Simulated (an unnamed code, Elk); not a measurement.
**TaCuP2 (model structure): what the settings do to the optical spectrum**

How far do the settings move the optical read-outs of TaCuP2 (model structure)? The structure is a model built here, which may or may not match a known phase. It was built so: All N replaced by P in the R-3m structure of TaCuN2. The cell is first relaxed with the unnamed code.

Method: DFT, LDA, all-electron APW+lo, Dirac cores, scalar-relativistic bands, independent-particle optical response without local fields, in Elk 11.2.3 (patched build).

### 1. The structure

It takes space group R-3m (No. 166, trigonal). The conventional cell has a = 3.594 Å, b = 3.594 Å, c = 19.983 Å, α = 90.00°, β = 90.00°, γ = 120.00°. Nearest to Ta lie 6 P at 2.28 Å. Nearest to Cu lie 2 P at 2.38 Å. P has 3 Ta at 2.28 Å and 1 Cu at 2.38 Å nearest. All N replaced by P in the R-3m structure of TaCuN2. Farther neighbours are not listed.

### 2. Relaxation

Spectra hang on bond lengths, so the cell is first brought to its minimum.

This step: DFT, LDA, plane-wave PAW, default files, scalar-relativistic, relaxation (unnamed code).

The input, input.yaml:

```yaml
crystal:
  lattice:
    - [1.79684324, 1.03740793, 6.6610018]
    - [-1.79684324, 1.03740793, 6.6610018]
    - [0.0, -2.07481586, 6.6610018]
  atoms:
    - { symbol: Ta, position: [0.5, 0.5, 0.5] }
    - { symbol: Cu, position: [0.0, 0.0, 0.0] }
    - { symbol: P, position: [0.881, 0.881, 0.881] }
    - { symbol: P, position: [0.119, 0.119, 0.119] }
kpoints:
  mp_grid: { grid: [7, 7, 7] }
scf:
  occupations: { method: fermi_dirac, width: 0.05 }
hamiltonian:
  xc: lda
output:
  forces: true
  stress: true
  write_density: true
  write_potential: true
  elf: true
  volumetric_format: npy
relax:
  f_tol: 0.02
  max_steps: 50
  cell: {}
```

Started as:

```bash
$ dft run input.yaml --threads 2 --pin off --max-ram 5120MiB --backend cpu --events-out ev --progress --plain --runs-dir out
```

Numbers of over 12 decimals in the logs are rounded to 6 here.

The log of the run:

```text
[...]
cell:  # Å, volume = 65.1834 Å³
    - [1.558430, 0.899760, 7.747677]
    - [-1.558430, 0.899760, 7.747677]
    - [2.600678532560217e-17, -1.799520, 7.747677]
  atoms:
    - { symbol: Ta, position: [0.500000, 0.500000, 0.500000] }
    - { symbol: Cu, position: [-2.550041952489221e-19, -2.5500419524892233e-19, -2.5500419524892156e-19] }
    - { symbol: P, position: [0.906857, 0.906857, 0.906857] }
    - { symbol: P, position: [0.093143, 0.093143, 0.093143] }
[key lines of the parts left out:]
SCF converged after 7 iterations
Free energy (F): -17691.186578 eV
Fermi energy:    12.293561 eV
P = ⅓ Tr σ = 0.0208 GPa (0.208 kbar)
```

Run time: 35 s. Hardware: 2 threads of Arm Neoverse V2, shared host; peak memory 0.41 GiB; 67 s of CPU time.

Step by step:

```
step  energy less that of the first step (eV)  largest force component (eV/Å)  pressure (GPa)  volume (Å³)
   1                                   0.0000                          6.9895           23.13        74.50
   2                                  -2.4233                          3.3389            4.06        79.03
   3                                  -3.2527                          0.0265           -1.86        77.65
   4                                  -3.6415                          0.5796           -4.97        74.52
   5                                  -3.9807                          0.3183           -4.08        69.35
   6                                  -4.0561                          0.2060            0.60        63.64
   7                                  -4.0781                          0.0710            0.87        64.84
   8                                  -4.0788                          0.0502           -0.17        65.25
   9                                  -4.0788                          0.0335           -0.22        65.29
  10                                  -4.0790                          0.0000            0.00        65.19
 11*                                  -4.0924                          0.0019            0.30        65.19
  12                                  -4.0928                          0.0016            0.02        65.18
 13*                                  -4.0928                          0.0015            0.02        65.18
```

Relaxation steps marked * repeat the geometry before them on a plane-wave basis chosen anew for their cell, so energy and pressure can jump there. Relaxation step 9 was tried and not accepted.

The run keeps the 12 symmetry operations that it works with, so distortions that break them were not tested.

```
     cell as run  before  after   change
           a (Å)   6.977  7.954  +14.0 %
           b (Å)   6.977  7.954  +14.0 %
           c (Å)   6.977  7.954  +14.0 %
           α (°)   29.85  22.60  -24.3 %
           β (°)   29.85  22.60  -24.3 %
           γ (°)   29.85  22.60  -24.3 %
volume (Å³/atom)   18.62  16.30  -12.5 %
```

The atoms that moved most (Å, as changes of fractional coordinates times the final cell):

```
atom     dx     dy      dz  length
  P3  0.000  0.000   0.601   0.601
  P4  0.000  0.000  -0.601   0.601
```

Final coordinates:

```xyz
4
Lattice="1.5584 0.8998 7.7477 -1.5584 0.8998 7.7477 0.0000 -1.7995 7.7477" Properties=species:S:1:pos:R:3 pbc="T T T"
Ta    0.0000    0.0000   11.6215
Cu    0.0000    0.0000    0.0000
P     0.0000    0.0000   21.0781
P     0.0000    0.0000    2.1649
```

The relaxation ends with a largest force component of 0.0015 eV/Å and a pressure of 0.02 GPa.

### 3. Ground state

The self-consistent density comes first; it also tells whether there is a gap, which decides the occupations and the need for a Drude term.

This step: DFT, LDA, all-electron APW+lo, Dirac cores, scalar-relativistic bands, ground state (Elk 11.2.3 (patched build)).

The input, elk.in:

```
tasks
  0
  120

xctype
  3

nempty
  8

lorbcnd
  .true.

rgkmax
  7.0

swidth
  0.0018375

maxscl
  100

epsengy
  1e-05

sppath
  './'

avec
  2.9450067030 1.7003004127 14.6409873358
  -2.9450067030 1.7003004127 14.6409873358
  0.0000000000 -3.4006008254 14.6409873358

atoms
  3
  'Ta.in'
  1
  0.5000000000 0.5000000000 0.5000000000   0.000 0.000 0.000
  'Cu.in'
  1
  1.0000000000 1.0000000000 1.0000000000   0.000 0.000 0.000
  'P.in'
  2
  0.9068566694 0.9068566694 0.9068566694   0.000 0.000 0.000
  0.0931433306 0.0931433306 0.0931433306   0.000 0.000 0.000

ngridk
  7 7 7
```

Started as:

```bash
$ OMP_NUM_THREADS=2 elk
```

The log of the run:

```text
┌─────────────────────────┐
│ Elk code version 11.2.3 │
└─────────────────────────┘

All units are atomic (Hartree, Bohr, etc.)

┌─────────────────────────────────────────────────┐
│ Ground-state run starting from atomic densities │
└─────────────────────────────────────────────────┘

Lattice vectors :
   2.945006703       1.700300413       14.64098734
  -2.945006703       1.700300413       14.64098734
   0.000000000      -3.400600825       14.64098734

Reciprocal lattice vectors :
   1.066752293      0.6158897236      0.1430501273
[...]
species : 3 (P)
   atom 1                    :    12.48210541     (  0.1898643311E-02)
   atom 2                    :    12.48210541     (  0.1898643311E-02)
 total in muffin-tins        :    124.6879473
 total calculated charge     :    131.9945396
 total charge                :    132.0000000
 error                       :   0.5460423795E-02

┌──────────────────────────────┐
│ Self-consistent loop stopped │
└──────────────────────────────┘

Warning : core states of species 2 leak from the muffin-tin :   0.8314553957E-03

Warning : core states of species 3 leak from the muffin-tin :   0.1898643311E-02

Wrote STATE.OUT
[key lines of the parts left out:]
total energy                :     -17951.427633575
```

Read-outs, printed or worked out from the files:

```
total energy           : -17951 Ha
Fermi energy           : 8.216 eV
DOS at the Fermi level : 1.159 states/eV/cell
```

There are states at the Fermi level within the smearing, so the occupations stay smeared and the carriers get a Drude term.

### 4. Independent particles

The spectrum is a sum over vertical transitions between filled and empty bands at the fixed density, so many empty bands are needed.

This step: DFT, LDA, all-electron APW+lo, Dirac cores, scalar-relativistic bands, independent-particle optical response without local fields (Elk 11.2.3 (patched build)).

Changes to elk.in since step 3:

```diff
@@ -1,4 +1,10 @@
 tasks
-  0
-  120
+  121
+
+optcomp
+  1 1
+  3 3
+
+intraband
+  .true.
 
@@ -17,9 +23,7 @@
 swidth
-  0.0018375
+  0.0110248
 
-maxscl
-  100
-
-epsengy
-  1e-05
+wplot
+  400 100 0
+  0.0 0.73499
```

Started as:

```bash
$ OMP_NUM_THREADS=2 elk
```

The log of the run:

```text
┌─────────────────────────────────┐
│ Elk code version 11.2.3 started │
└─────────────────────────────────┘

┌────────────────────┐
│ Current task : 121 │
└────────────────────┘
Info(checkmt): changed muffin-tin radius of species 1 (Ta) from   2.8000 to   2.7449
Info(checkmt): changed muffin-tin radius of species 2 (Cu) from   2.4000 to   2.1084
Info(checkmt): changed muffin-tin radius of species 3 (P) from   2.2000 to   1.8947

Info(findsymcrys): atomic basis shift (lattice) :
  0.5000000000      0.5000000000      0.5000000000
See GEOMETRY.OUT for new atomic positions

Info(dielectric):
 dielectric tensor written to EPSILON_ij.OUT
 optical conductivity written to SIGMA_ij.OUT
 plasma frequency written to PLASMA_ij.OUT
 for components
  i = 1, j = 1
  i = 3, j = 3

┌──────────────────┐
│ Elk code stopped │
└──────────────────┘
```

Numbers from this step:

```
Drude plasma energy, first axis : 3.935 eV
```

Sum at mesh points, not converged in k. The Im ε by photon energy; read off at these points:

```
photon energy (eV)  E ∥ x  E ∥ z
              0.50   33.9   14.9
              1.00   18.7   9.30
              1.50   21.1   8.09
              2.00   24.7   12.9
              2.10   25.1   14.2
              2.50   21.7   15.4
              3.00   16.3   18.0
              3.50   10.9   17.6
              4.00   9.52   15.2
              4.50   8.79   13.6
              5.00   8.69   11.5
              5.50   7.75   10.5
              6.00   7.11   11.9
              6.50   5.93   10.4
              7.00   5.11   9.79
              7.50   5.39   9.20
              8.00   5.27   7.85
              8.50   4.46   5.71
              9.00   4.32   4.49
              9.50   3.68   3.46
             10.00   3.20   2.93
             10.50   2.88   2.20
             11.00   2.62   1.78
             11.50   2.45   1.74
             12.00   2.16   1.52
             12.50   1.91   1.33
             13.00   1.56   1.26
             13.50   1.48   1.10
             14.00   1.31  0.913
             14.50   1.13  0.835
             15.00   1.05  0.848
             15.50  0.931  0.747
             16.00  0.799  0.603
             16.50  0.688  0.551
             17.00  0.616  0.483
             17.50  0.561  0.397
             18.00  0.556  0.359
             18.50  0.567  0.343
             19.00  0.482  0.332
             19.50  0.441  0.340
```

The Im ε (E ∥ x) has a distinct peak at 2.10 eV. 

### 5. One more variant

In this try the input is made faulty on purpose, to show what that does.

Changes to elk.in since step 4:

```diff
@@ -27,3 +27,3 @@
   400 100 0
-  0.0 0.73499
+  0.0 20
```

Started as:

```bash
$ OMP_NUM_THREADS=2 elk
```

The log of the run:

```text
┌─────────────────────────────────┐
│ Elk code version 11.2.3 started │
└─────────────────────────────────┘

┌────────────────────┐
│ Current task : 121 │
└────────────────────┘
Info(checkmt): changed muffin-tin radius of species 1 (Ta) from   2.8000 to   2.7449
Info(checkmt): changed muffin-tin radius of species 2 (Cu) from   2.4000 to   2.1084
Info(checkmt): changed muffin-tin radius of species 3 (P) from   2.2000 to   1.8947

Info(findsymcrys): atomic basis shift (lattice) :
  0.5000000000      0.5000000000      0.5000000000
See GEOMETRY.OUT for new atomic positions

Info(dielectric):
 dielectric tensor written to EPSILON_ij.OUT
 optical conductivity written to SIGMA_ij.OUT
 plasma frequency written to PLASMA_ij.OUT
 for components
  i = 1, j = 1
  i = 3, j = 3

┌──────────────────┐
│ Elk code stopped │
└──────────────────┘
```

The run finished. A setting was moved off its sound value on purpose, so it serves as a test and not as the result.

The fault put into the input: the energy window typed in electronvolts.

The cure is to go back to the base run's input.

The Drude plasma energy along the first axis stays at 3.93 eV.

The runs together, line E ∥ x. Im ε, E ∥ x against photon energy; read off at these points:

```
photon energy (eV)  sound run  this run
                 1       18.7         -
                 2       24.7      20.7
                 3       16.3      17.8
                 4       9.52      10.0
                 5       8.69      8.30
                 6       7.11      6.68
                 7       5.11      5.10
                 8       5.27      5.00
                 9       4.32      4.16
                10       3.20      3.29
                11       2.62      2.58
                12       2.16      2.16
                13       1.56      1.72
                14       1.31      1.34
                15       1.05      1.05
                16      0.799     0.798
                17      0.616     0.631
                18      0.556     0.528
                19      0.482     0.475
```

### 6. What came out

| Quantity | Value |
| --- | --- |
| Drude plasma energy, first axis | 3.93 eV |

Along x the bare Drude plasma energy is 3.9 eV; Re ε first rises through zero at 0.65 eV, far lower, because interband transitions screen the carriers. Im ε is 24 there, so the loss peak at that energy is weak. The carriers' damping of 0.3 eV is typed, not computed; at 0.8 eV the carriers give 40 % of Im ε along the first axis; the rest comes from the sum over bands, which at low energy also holds close bands and the noise of the mesh. Spin-orbit coupling is left out although heavy atoms are present. In the base run the sum runs over mesh points 0.33 Å⁻¹ apart with no interpolation, so peaks are partly noise of the mesh, and the Drude plasma energy, a sum over the Fermi surface, isn't converged. Besides steps told in other documents, this task had 2 runs with a known fault of program or setting; those not told in a step above aren't shown.

[Machine, clock and banner lines and Python warnings are left out of the logs.]

[Logs are printed without paths, hosts, clocks, repeated set-up lines and the standing remarks that a program may print on its own settings, such as how far it seeks lower states.]

[Hosts, paths, dates, database ids (printed as entryN), source tags and the programs' standing remarks are cut or masked in the printed files.]
